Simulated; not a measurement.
# MgF2 (P4_2/mnm): V_F-Ga_Mg, q = −1

One charge state (−1) of a complex in MgF2 (P4_2/mnm), run in a cell of 72 host atoms with 1 site emptied and Ga put on another atom's site.

Main program and level: unnamed code; plane-wave PAW DFT, PBEsol; relaxation and single points of a defect supercell at fixed charge in a uniform background.

In doubt: warnings of the run leave room for a lower electronic state, so energies may not be the lowest and differences between runs may mislead.

## Step 1: The starting structure

The cell holds 71 atoms: 23 Mg, 47 F and 1 Ga. Its edges and angles: a = 9.279 Å, b = 9.279 Å, c = 9.191 Å, α = 90.0°, β = 90.0°, γ = 90.0°. It derives from MgF2 (space group P4_2/mnm). Nearest the centre at fractional (0.326, 0.674, 0.500): Ga25 at 1.00 Å, F28 at 2.24 Å, F32 at 2.24 Å, F27 at 2.24 Å, F34 at 2.24 Å, Mg61 at 2.75 Å, Mg67 at 2.75 Å, F29 at 2.99 Å. The cell carries charge −1.

Screening for the image-charge correction: ε∞ = (2.03, 2.03, 2.06), ε0 = (5.73, 5.73, 4.84), from a response run on this crystal (DFPT, PBEsol) at that run's own cell.

The cell's shortest repeat is 9.2 Å.

The run is spin-polarised, with the moment locked to 1 μB.

## Step 2: Geometry, PBEsol

Each atom starts 0.05 Å or so off its site in a random direction: a symmetric start keeps its symmetry, and would miss off-centre moves and Jahn–Teller distortions. Forces are taken at one point at (¼, ¼, ¼). The cell holds 1 electron more than the neutral one, with a uniform background that keeps it neutral on the whole. The electron count is odd, so at least one spin is unpaired; this run locks the moment at 1 μB.

qm1_M1.relax/input.yaml

```yaml
crystal:
  lattice:
    - [9.27873723, 0.0, 0.0]
    - [0.0, 9.27873723, 0.0]
    - [0.0, 0.0, 9.19092355]
  atoms:
    - { symbol: Mg, position: [0.25, 0.25, 0.16666667] }
    - { symbol: Mg, position: [0.0, 0.0, 0.0] }
    - { symbol: F, position: [0.34826869, 0.34826869, 0.0] }
    - { symbol: F, position: [0.40173131, 0.09826869, 0.16666667] }
    - { symbol: F, position: [0.15173131, 0.15173131, 0.0] }
    - { symbol: F, position: [0.09826869, 0.40173131, 0.16666667] }
    - { symbol: Mg, position: [0.25, 0.25, 0.5] }
    - { symbol: Mg, position: [0.0, 0.0, 0.33333333] }
    - { symbol: F, position: [0.34826869, 0.34826869, 0.33333333] }
    - { symbol: F, position: [0.40173131, 0.09826869, 0.5] }
    - { symbol: F, position: [0.15173131, 0.15173131, 0.33333333] }
    - { symbol: F, position: [0.09826869, 0.40173131, 0.5] }
    - { symbol: Mg, position: [0.25, 0.25, 0.83333333] }
    - { symbol: Mg, position: [0.0, 0.0, 0.66666667] }
    - { symbol: F, position: [0.34826869, 0.34826869, 0.66666667] }
    - { symbol: F, position: [0.40173131, 0.09826869, 0.83333333] }
    - { symbol: F, position: [0.15173131, 0.15173131, 0.66666667] }
    - { symbol: F, position: [0.09826869, 0.40173131, 0.83333333] }
    - { symbol: Mg, position: [0.25, 0.75, 0.16666667] }
    - { symbol: Mg, position: [0.0, 0.5, 0.0] }
    - { symbol: F, position: [0.34826869, 0.84826869, 0.0] }
    - { symbol: F, position: [0.40173131, 0.59826869, 0.16666667] }
    - { symbol: F, position: [0.15173131, 0.65173131, 0.0] }
    - { symbol: F, position: [0.09826869, 0.90173131, 0.16666667] }
    - { symbol: Ga, position: [0.25, 0.75, 0.5] }
    - { symbol: Mg, position: [0.0, 0.5, 0.33333333] }
    - { symbol: F, position: [0.34826869, 0.84826869, 0.33333333] }
    - { symbol: F, position: [0.15173131, 0.65173131, 0.33333333] }
    - { symbol: F, position: [0.09826869, 0.90173131, 0.5] }
    - { symbol: Mg, position: [0.25, 0.75, 0.83333333] }
    - { symbol: Mg, position: [0.0, 0.5, 0.66666667] }
    - { symbol: F, position: [0.34826869, 0.84826869, 0.66666667] }
    - { symbol: F, position: [0.40173131, 0.59826869, 0.83333333] }
    - { symbol: F, position: [0.15173131, 0.65173131, 0.66666667] }
    - { symbol: F, position: [0.09826869, 0.90173131, 0.83333333] }
    - { symbol: Mg, position: [0.75, 0.25, 0.16666667] }
    - { symbol: Mg, position: [0.5, 0.0, 0.0] }
    - { symbol: F, position: [0.84826869, 0.34826869, 0.0] }
    - { symbol: F, position: [0.90173131, 0.09826869, 0.16666667] }
    - { symbol: F, position: [0.65173131, 0.15173131, 0.0] }
    - { symbol: F, position: [0.59826869, 0.40173131, 0.16666667] }
    - { symbol: Mg, position: [0.75, 0.25, 0.5] }
    - { symbol: Mg, position: [0.5, 0.0, 0.33333333] }
    - { symbol: F, position: [0.84826869, 0.34826869, 0.33333333] }
    - { symbol: F, position: [0.90173131, 0.09826869, 0.5] }
    - { symbol: F, position: [0.65173131, 0.15173131, 0.33333333] }
    - { symbol: F, position: [0.59826869, 0.40173131, 0.5] }
    - { symbol: Mg, position: [0.75, 0.25, 0.83333333] }
    - { symbol: Mg, position: [0.5, 0.0, 0.66666667] }
    - { symbol: F, position: [0.84826869, 0.34826869, 0.66666667] }
    - { symbol: F, position: [0.90173131, 0.09826869, 0.83333333] }
    - { symbol: F, position: [0.65173131, 0.15173131, 0.66666667] }
    - { symbol: F, position: [0.59826869, 0.40173131, 0.83333333] }
    - { symbol: Mg, position: [0.75, 0.75, 0.16666667] }
    - { symbol: Mg, position: [0.5, 0.5, 0.0] }
    - { symbol: F, position: [0.84826869, 0.84826869, 0.0] }
    - { symbol: F, position: [0.90173131, 0.59826869, 0.16666667] }
    - { symbol: F, position: [0.65173131, 0.65173131, 0.0] }
    - { symbol: F, position: [0.59826869, 0.90173131, 0.16666667] }
    - { symbol: Mg, position: [0.75, 0.75, 0.5] }
    - { symbol: Mg, position: [0.5, 0.5, 0.33333333] }
    - { symbol: F, position: [0.84826869, 0.84826869, 0.33333333] }
    - { symbol: F, position: [0.90173131, 0.59826869, 0.5] }
    - { symbol: F, position: [0.65173131, 0.65173131, 0.33333333] }
    - { symbol: F, position: [0.59826869, 0.90173131, 0.5] }
    - { symbol: Mg, position: [0.75, 0.75, 0.83333333] }
    - { symbol: Mg, position: [0.5, 0.5, 0.66666667] }
    - { symbol: F, position: [0.84826869, 0.84826869, 0.66666667] }
    - { symbol: F, position: [0.90173131, 0.59826869, 0.83333333] }
    - { symbol: F, position: [0.65173131, 0.65173131, 0.66666667] }
    - { symbol: F, position: [0.59826869, 0.90173131, 0.83333333] }
  host:
    repeats: [2, 2, 3]
    atoms:
      - { symbol: Mg, position: [0.5, 0.5, 0.5] }
      - { symbol: Mg, position: [0.0, 0.0, 0.0] }
      - { symbol: F, position: [0.69653738, 0.69653738, 0.0] }
      - { symbol: F, position: [0.80346262, 0.19653738, 0.5] }
      - { symbol: F, position: [0.30346262, 0.30346262, 0.0] }
      - { symbol: F, position: [0.19653738, 0.80346262, 0.5] }
total_charge: -1
basis:
  ecutwfc: 420
  xc_grid: 2
hamiltonian:
  xc: pbesol
  pseudopotentials: { kind: paw, paw: { folder: soft_1 }, xc_functional: pbe }
kpoints:
  mp_grid: { grid: [1, 1, 1], shift: [0.25, 0.25, 0.25] }
magnetization:
  spin_polarized: true
  initial_magnetization: 1
  spin_locking: { lock_magnetization: hard }
scf:
  occupations: { method: fixed }
  max_iter: 100
output:
  forces: true
  charged_corrections:
    epsilon: [2.03, 2.03, 2.06]
    static_epsilon: [5.73, 5.73, 4.84]
    defect_position: [0.325866, 0.674134, 0.5]
relax:
  f_tol: 0.02
  max_steps: 80
  random_displacement: { amplitude: 0.05, seed: 5777 }
checkpoint:
  write: "../qm1_M1.relax.run"
  compress: false
  write_wavefunctions: true
  write_every: 100000
```

Launch:

```console
dft run input.yaml --threads 4 --pin off --max-ram 15073MiB --backend cpu --events-out ev --progress --plain --runs-dir out
```

Numbers of over 12 decimals in the logs are rounded to 6 here.

Log:

```text
[... repeated set-up lines and file paths are left out, and long positions are rounded to six places ...]
Engine: dft, aarch64-unknown-linux-gnu
Pseudopotentials: kind: paw
Pseudopotential: Mg, paw, valence charge 10, recommended cutoff 420 eV (normal), soft_1/Mg.paw
Pseudopotential: F, paw, valence charge 7, recommended cutoff 420 eV (normal), soft_1/F.paw
Pseudopotential: Ga, paw, valence charge 13, recommended cutoff 420 eV (normal), soft_1/Ga.paw
Functional definition: PBEsol
  exchange = pbesol_x
  correlation = pbesol_c
Crystal: 71 atoms, lattice volume = 791.292 Å³
Basis set: ecut = 420 eV, 15483 PW (Γ), exchange–correlation on 128×128×128 points (8 copies of the dense FFT grid, shifted against one another)
Bands: 358, of which v1, the nominal top of the filled ones, is band 287 counted from 1 (286 counted from 0)
Symmetry: 1 space group operations
k-points: 1
Non-local potential: Mg, projectors of the file, l = 0: 3, l = 1: 2, l = 2: 1
Non-local potential: F, projectors of the file, l = 0: 2, l = 1: 2, l = 2: 1
Non-local potential: Ga, projectors of the file, l = 0: 2, l = 1: 2, l = 2: 3, l = 3: 1
PAW form: soft (Blöchl's): semilocal exchange-correlation on the pseudo side does not see the compensation charge
PAW frozen core: Mg, regenerated for the run's functional, and the local potential with it (the file was generated under x = pbe(κ = 0.804, μ = 0.219515), c = pbe(β = 0.066725))
PAW frozen core: F, regenerated for the run's functional, and the local potential with it (the file was generated under x = pbe(κ = 0.804, μ = 0.219515), c = pbe(β = 0.066725))
PAW frozen core: Ga, regenerated for the run's functional, and the local potential with it (the file was generated under x = pbe(κ = 0.804, μ = 0.219515), c = pbe(β = 0.066725))
PAW one-centre angular grid: Mg, 110 points (default); XC on 64 Gauss nodes
PAW one-centre angular grid: F, 110 points (default); XC on 64 Gauss nodes
PAW one-centre angular grid: Ga, 590 points (default); XC on 64 Gauss nodes
Initial density: superposition of atomic densities (chi_scale 0.1, normalization cell, long waves kept (reshape's long-wave potential 0.43 eV rms))
Starting moments: Σ|m| = 1 μB on 71 of 71 sites
Initial wavefunctions: pseudopotential atomic-orbital guess
Functional: x = pbesol(κ = 0.804, μ = 0.123457), c = pbesol(β = 0.046)
SCF iter   1: F=—  HF=-85473.622152 eV  |F-HF|=—  |Δ(HF+E_count)|=         —  Δρ=6.15e-2 (↑6.03e-2 ↓6.15e-2)  dr2=8.73e1  dr2_m=9.78e-2  M=1.000 μB ∫|m|=1.089 μB  β_m=0.30  ethr=3.10e-3  ⟨swp⟩=4.0  Hψ=2130  notcnv=0  defer=138
preconditioner: auto → Resta (q_TF=auto, 2.585 Å⁻¹)  ε∞=3.7  [insulator: Δε(μ)=1.229 eV  Ē_g=13.527 eV  n_scr=250 (ndim 8)  ℏωp=22.3 eV  f_vac=0.006  ε∞_Penn≈3.7]
spin=Collinear: Resta preconditioning applied to the charge; magnetization (m = ρ↑ − ρ↓) channel mixes plain (no charge-response kernel on spin).
SCF iter   2: F=—  HF=-85453.860434 eV  |F-HF|=—  |Δ(HF+E_count)|=    1.98e1  Δρ=3.49e-2 (↑3.38e-2 ↓3.49e-2)  dr2=3.35e1  dr2_m=4.80e-2  M=1.000 μB ∫|m|=1.083 μB  β_m=0.48  ethr=3.10e-3  ⟨swp⟩=2.5  Hψ=1307  notcnv=0  defer=130
SCF iter   3: F=—  HF=-85444.562538 eV  |F-HF|=—  |Δ(HF+E_count)|=    9.30e0  Δρ=1.09e-2 (↑1.05e-2 ↓1.09e-2)  dr2=4.53e0  dr2_m=5.08e-3  M=1.000 μB ∫|m|=1.068 μB  β_m=0.63  ethr=3.10e-3  ⟨swp⟩=3.0  Hψ=1304  notcnv=0  defer=139
SCF iter   4: F=—  HF=-85443.532272 eV  |F-HF|=—  |Δ(HF+E_count)|=    1.03e0  Δρ=4.75e-3 (↑4.75e-3 ↓2.85e-3)  dr2=7.85e-1  dr2_m=4.71e-2  M=1.000 μB ∫|m|=1.079 μB  β_m=0.74  ethr=7.90e-4  ⟨swp⟩=2.0  Hψ=1070  notcnv=0  defer=136
SCF iter   5: F=—  HF=-85443.457337 eV  |F-HF|=—  |Δ(HF+E_count)|=   7.49e-2  Δρ=3.14e-3 (↑3.14e-3 ↓1.28e-3)  dr2=2.85e-1  dr2_m=1.37e-2  M=1.000 μB ∫|m|=1.065 μB  β_m=0.67  ethr=1.37e-4  ⟨swp⟩=2.5  Hψ=1066  notcnv=0  defer=139
SCF iter   6: F=—  HF=-85443.444813 eV  |F-HF|=—  |Δ(HF+E_count)|=   1.25e-2  Δρ=1.64e-3 (↑1.64e-3 ↓8.01e-4)  dr2=8.67e-2  dr2_m=3.29e-3  M=1.000 μB ∫|m|=1.061 μB  β_m=0.64  ethr=4.97e-5  ⟨swp⟩=3.0  Hψ=885  notcnv=0  defer=139
SCF iter   7: F=—  HF=-85443.443254 eV  |F-HF|=—  |Δ(HF+E_count)|=   1.56e-3  Δρ=1.23e-3 (↑1.23e-3 ↓3.31e-4)  dr2=4.35e-2  dr2_m=2.55e-3  M=1.000 μB ∫|m|=1.057 μB  β_m=0.73  ethr=1.51e-5  ⟨swp⟩=2.5  Hψ=975  notcnv=0  defer=139
SCF iter   8: F=—  HF=-85443.444152 eV  |F-HF|=—  |Δ(HF+E_count)|=   8.98e-4  Δρ=6.10e-4 (↑6.10e-4 ↓2.84e-4)  dr2=1.24e-2  dr2_m=5.84e-4  M=1.000 μB ∫|m|=1.058 μB  β_m=0.62  ethr=7.58e-6  ⟨swp⟩=2.5  Hψ=974  notcnv=0  defer=139
SCF iter   9: F=—  HF=-85443.443282 eV  |F-HF|=—  |Δ(HF+E_count)|=   8.70e-4  Δρ=3.38e-4 (↑3.38e-4 ↓6.94e-5)  dr2=2.95e-3  dr2_m=1.93e-4  M=1.000 μB ∫|m|=1.062 μB  β_m=0.81  ethr=2.16e-6  ⟨swp⟩=2.5  Hψ=882  notcnv=0  defer=139
SCF iter  10: F=—  HF=-85443.445046 eV  |F-HF|=—  |Δ(HF+E_count)|=   1.76e-3  Δρ=1.58e-4 (↑1.58e-4 ↓6.43e-5)  dr2=9.23e-4  dr2_m=4.62e-5  M=1.000 μB ∫|m|=1.062 μB  β_m=0.69  ethr=5.15e-7  ⟨swp⟩=2.0  Hψ=726  notcnv=0  defer=139
SCF iter  11: F=—  HF=-85443.445037 eV  |F-HF|=—  |Δ(HF+E_count)|=   9.09e-6  Δρ=1.54e-4 (↑1.54e-4 ↓3.25e-5)  dr2=8.26e-4  dr2_m=4.60e-5  M=1.000 μB ∫|m|=1.062 μB  β_m=0.85  ethr=1.61e-7  ⟨swp⟩=1.5  Hψ=650  notcnv=0  defer=139
SCF iter  12: F=—  HF=-85443.445011 eV  |F-HF|=—  |Δ(HF+E_count)|=   2.63e-5  Δρ=3.36e-5 (↑3.36e-5 ↓1.67e-5)  dr2=4.19e-5  dr2_m=1.93e-6  M=1.000 μB ∫|m|=1.063 μB  β_m=0.64  ethr=1.44e-7  ⟨swp⟩=2.0  Hψ=585  notcnv=0  defer=139
SCF iter  13: F=-85443.445007 eV  HF=-85443.445007 eV  |F-HF|=1.81e-7  |Δ(HF+E_count)|=   3.83e-6  Δρ=3.03e-6 (↑3.03e-6 ↓2.89e-6)  dr2=3.78e-7  dr2_m=4.42e-9  M=1.000 μB ∫|m|=1.063 μB  ethr=1.75e-9  ⟨swp⟩=2.0  Hψ=1994  notcnv=0
SCF 1 converged in 13 iterations: F = -85443.445007 eV  dr2 = 3.78e-7
  greatest PAW one-centre occupation: 1.000 electrons in one spin orbital (limit 2), on the Mg atom at site 35 (counted from 0), in its partial waves of l = 0
relax step   1: F+E_penalty+E_count = -85443.44500679 eV  Δ(F+E_penalty+E_count) = +0.000e0 eV  max|allowed force component| = 2.270e0 eV/Å  Δτ_max = 0.0000 Å  (13 SCF iters, dr2 threshold 1.00e-5 eV, accepted)
[... the SCF cycles and remarks between the steps are left out from here to the last step ...]
relax step   2: F+E_penalty+E_count = -85444.70771269 eV  Δ(F+E_penalty+E_count) = -1.263e0 eV  max|allowed force component| = 1.805e0 eV/Å  Δτ_max = 0.1609 Å  (13 SCF iters, dr2 threshold 1.00e-4 eV, accepted)
relax step   3: F+E_penalty+E_count = -85446.06325223 eV  Δ(F+E_penalty+E_count) = -1.356e0 eV  max|allowed force component| = 7.774e-1 eV/Å  Δτ_max = 0.1971 Å  (7 SCF iters, dr2 threshold 1.00e-4 eV, accepted)
relax step   4: F+E_penalty+E_count = -85446.44496011 eV  Δ(F+E_penalty+E_count) = -3.817e-1 eV  max|allowed force component| = 3.729e-1 eV/Å  Δτ_max = 0.1485 Å  (6 SCF iters, dr2 threshold 1.00e-4 eV, accepted)
relax step   5: F+E_penalty+E_count = -85446.48884497 eV  Δ(F+E_penalty+E_count) = -4.388e-2 eV  max|allowed force component| = 3.056e-1 eV/Å  Δτ_max = 0.1506 Å  (6 SCF iters, dr2 threshold 2.58e-5 eV, accepted)
relax step   6: F+E_penalty+E_count = -85446.54211913 eV  Δ(F+E_penalty+E_count) = -5.327e-2 eV  max|allowed force component| = 1.024e-1 eV/Å  Δτ_max = 0.0529 Å  (6 SCF iters, dr2 threshold 2.15e-5 eV, accepted)
relax step   7: F+E_penalty+E_count = -85446.55160677 eV  Δ(F+E_penalty+E_count) = -9.488e-3 eV  max|allowed force component| = 3.774e-2 eV/Å  Δτ_max = 0.0429 Å  (6 SCF iters, dr2 threshold 1.18e-6 eV, accepted)
SCF iter   1: F=—  HF=-85446.551617 eV  |F-HF|=—  |Δ(HF+E_count)|=         —  Δρ=4.94e-4 (↑4.55e-4 ↓4.94e-4)  dr2=3.20e-3  dr2_m=3.28e-5  M=1.000 μB ∫|m|=1.078 μB  β_m=0.30  ethr=9.24e-6  ⟨swp⟩=5.0  Hψ=1494  notcnv=0  defer=139
SCF iter   2: F=—  HF=-85446.551224 eV  |F-HF|=—  |Δ(HF+E_count)|=   3.92e-4  Δρ=3.46e-4 (↑3.19e-4 ↓3.46e-4)  dr2=1.55e-3  dr2_m=1.61e-5  M=1.000 μB ∫|m|=1.078 μB  β_m=0.64  ethr=5.59e-7  ⟨swp⟩=2.0  Hψ=1168  notcnv=0  defer=139
SCF iter   3: F=—  HF=-85446.550945 eV  |F-HF|=—  |Δ(HF+E_count)|=   2.79e-4  Δρ=3.01e-5 (↑3.01e-5 ↓2.95e-5)  dr2=1.70e-5  dr2_m=1.10e-7  M=1.000 μB ∫|m|=1.079 μB  β_m=0.69  ethr=2.71e-7  ⟨swp⟩=2.0  Hψ=1155  notcnv=0  defer=137
SCF iter   4: F=—  HF=-85446.552749 eV  |F-HF|=—  |Δ(HF+E_count)|=   1.80e-3  Δρ=1.57e-5 (↑1.52e-5 ↓1.57e-5)  dr2=3.89e-6  dr2_m=1.95e-8  M=1.000 μB ∫|m|=1.079 μB  β_m=0.65  ethr=2.96e-9  ⟨swp⟩=2.0  Hψ=1124  notcnv=0  defer=130
SCF iter   5: F=—  HF=-85446.552749 eV  |F-HF|=—  |Δ(HF+E_count)|=   6.09e-7  Δρ=3.09e-6 (↑3.09e-6 ↓3.06e-6)  dr2=2.10e-7  dr2_m=3.80e-9  M=1.000 μB ∫|m|=1.079 μB  β_m=0.75  ethr=6.79e-10  ⟨swp⟩=2.0  Hψ=1093  notcnv=0  defer=130
SCF iter   6: F=-85446.552749 eV  HF=-85446.552749 eV  |F-HF|=1.29e-8  |Δ(HF+E_count)|=   7.20e-8  Δρ=1.20e-6 (↑1.17e-6 ↓1.20e-6)  dr2=3.48e-8  dr2_m=1.35e-10  M=1.000 μB ∫|m|=1.079 μB  ethr=1.75e-11  ⟨swp⟩=4.0  Hψ=2157  notcnv=0
SCF 8 converged in 6 iterations: F = -85446.552749 eV  dr2 = 3.48e-8
relax step   8: F+E_penalty+E_count = -85446.55274859 eV  Δ(F+E_penalty+E_count) = -1.142e-3 eV  max|allowed force component| = 7.379e-3 eV/Å  Δτ_max = 0.0099 Å  (6 SCF iters, accepted)
NSCF: frozen V_eff on 1 k-points
the band table was solved once a step of the walk had ended and its energy, with any forces and stress, was formed, with the checks that follow a solve (2979 applications of the Hamiltonian). They found nothing against the state; [...]
SCF converged after 6 iterations
Stability checked in part: among states of this total moment the steps that led to this state did not find it unstable. No probe was made; neither looks for a lower state of another moment (fixed_total_moment; see scf.lower_state_search)
Magnetization: 1.0000 μB (287.0000 up, 286.0000 down)
Absolute magnetization: 1.0593 μB (∫|ρ↑−ρ↓|, with the PAW one-centre terms)
Spin contamination: 0.0034 ħ² per cell (⟨S²⟩ above its minimum at these occupations)
Per-site moments (μB) at R_I (Å): [(0.000332081, 0.816142), (2.7849335387434246e-5, 0.816059), (0.000184808, 0.821578), [... 68 left out ...]
Free energy (F): -85446.552749 eV
Harris-Foulkes:  -85446.552749 eV  (|F-HF|=1.29e-8)
Internal energy: -85446.552749 eV  (E = F + TS)
E sigma→0 (E₀):  -85446.552749 eV
Fermi energy:    8.480435 (↑ 8.480435, ↓ 4.803318) eV
--- Per-component energies (eV) ---
  E_band       = -9590.942795
  E_kinetic    = 11103.343676
  E_local      = -65897.053920  (includes V_loc(G=0)·N_el)
  E_nonlocal   = 8508.116224
  E_hartree    = 23485.962665
  E_xc         = -4277.134234
  E_vxc        = -5499.202256  (∫ρ·V_xc dr)
  E_paw        = -17925.530152  (= ΣΔE_a)
  E_vpaw       = -4778.108903  (= ΣTr[D̂ρ^β])
  E_aug_tail   = 0.028944  (compensation charges beyond the density's cutoff)
  E_ewald      = -40448.497568
  E_core_change = 4.211618  (= ΣΔE_core)
  E_smearing   = -0.000000  (= −TS)
  E_closure    = 0.000000  (closes the sum)
  E_deformation_potential = -12.793089  (in the stress; not in F)
  Σ components = -85446.552749   (vs F -85446.552749, Δ=0.00e0)
--- Forces (eV/Å), atoms counted from 1 ---
  atom   1  Mg     0.00398772     0.00302353     0.00048699
  atom   2  Mg    -0.00345634     0.00591384     0.00069914
  [... 16 atoms left out ...]
  atom  19  Mg     0.00269132     0.00102957     0.00147885
  [... 5 atoms left out ...]
  atom  25  Ga     0.00691904    -0.00482680     0.00248189
  [... 1 atom left out ...]
  atom  27  F      0.00072261     0.00496391    -0.00230443
  atom  28  F     -0.00665588    -0.00367556    -0.00420356
  atom  29  F      0.00248380    -0.00404660     0.00042993
  [... 2 atoms left out ...]
  atom  32  F      0.00197650     0.00396642    -0.00118966
  atom  33  F      0.00048652    -0.00032134     0.00384231
  atom  34  F     -0.00578694    -0.00474401     0.00009514
  [... 26 atoms left out ...]
  atom  61  Mg     0.00189467    -0.00451641     0.00429217
  [... 5 atoms left out ...]
  atom  67  Mg     0.00087379    -0.00369322    -0.00424646
  [... 4 atoms left out ...]
  max |Σ_I F_I| component: 4.68e-5 eV/Å
--- Charged-cell corrections in eV (Makov–Payne, q = -1.000 e, ε = [5.730, 5.730, 4.840]) ---
  F (periodic)     = -85446.552749  (uncorrected; the corrections below are reported, never added to it)
  E_corr1          = +0.406973  (monopole, q²α_M/2ε̄L, of the cell on which ε is isotropic)
  F Makov-Payne    = -85446.145776  (F + E_corr1; no measured alignment; for a localised charge, not one spread in a band: unchecked)
  no potential alignment in this run, which stands beside a crystal: run the host's input off dft write-host-input, and read the two finished runs by dft place-levels (neither reads a slab, a wire or a sheet, whose cell leaves a vacuum)
--- Band table (eV) ---
  k-point 0 ↑: bands = ["-68.4283", "-68.4271", "-68.4259", "-68.4246", [... 350 left out ...] "17.6878", "17.7723", "17.8052", "17.8330"]
  k-point 0 ↓: bands = ["-68.4279", "-68.4267", "-68.4258", "-68.4245", [... 350 left out ...] "17.7172", "17.7863", "17.8245", "17.8640"]
--- Relaxed structure (8 steps of the walk, 8 accepted, 0 SCFs on fresh bases) ---
  F+E_penalty+E_count = -85446.55274859 eV   max|allowed force component| = 7.379e-3 eV/Å
  atoms:
    - { symbol: Mg, position: [0.248725, 0.250268, 0.166493] }
    - { symbol: Mg, position: [-0.001086, 0.000761, 0.000457] }
    [... 16 atoms left out ...]
    - { symbol: Mg, position: [0.248548, 0.751101, 0.165678] }
    [... 5 atoms left out ...]
    - { symbol: Ga, position: [0.299218, 0.700551, 0.500447] }
    [... 1 atom left out ...]
    - { symbol: F, position: [0.360265, 0.854715, 0.308167] }
    - { symbol: F, position: [0.144866, 0.639686, 0.308325] }
    - { symbol: F, position: [0.090193, 0.909623, 0.500439] }
    [... 2 atoms left out ...]
    - { symbol: F, position: [0.360077, 0.854986, 0.692968] }
    - { symbol: F, position: [0.402549, 0.597064, 0.836015] }
    - { symbol: F, position: [0.144765, 0.639620, 0.692858] }
    [... 26 atoms left out ...]
    - { symbol: Mg, position: [0.499109, 0.500632, 0.334722] }
    [... 5 atoms left out ...]
    - { symbol: Mg, position: [0.499113, 0.500634, 0.666169] }
    [... 4 atoms left out ...]
```

It took 3.1 min on 4 threads of Arm Neoverse V2, shared host; peak memory 3.2 GiB.

[end of part 1 of 2]

[Logs are printed without paths, hosts, clocks, repeated set-up lines and the standing remarks that a program may print on its own settings, such as how far it seeks lower states.]

[Hosts, paths, dates, database ids (printed as entryN), source tags and the programs' standing remarks are cut or masked in the printed files.]

[A defect's name tells the site on which it was built; relaxed atoms can leave that site.]

[For some hosts the program warned that the k-mesh of the response run may be too coarse for force constants and the static dielectric constant; such warnings are not shown here.]
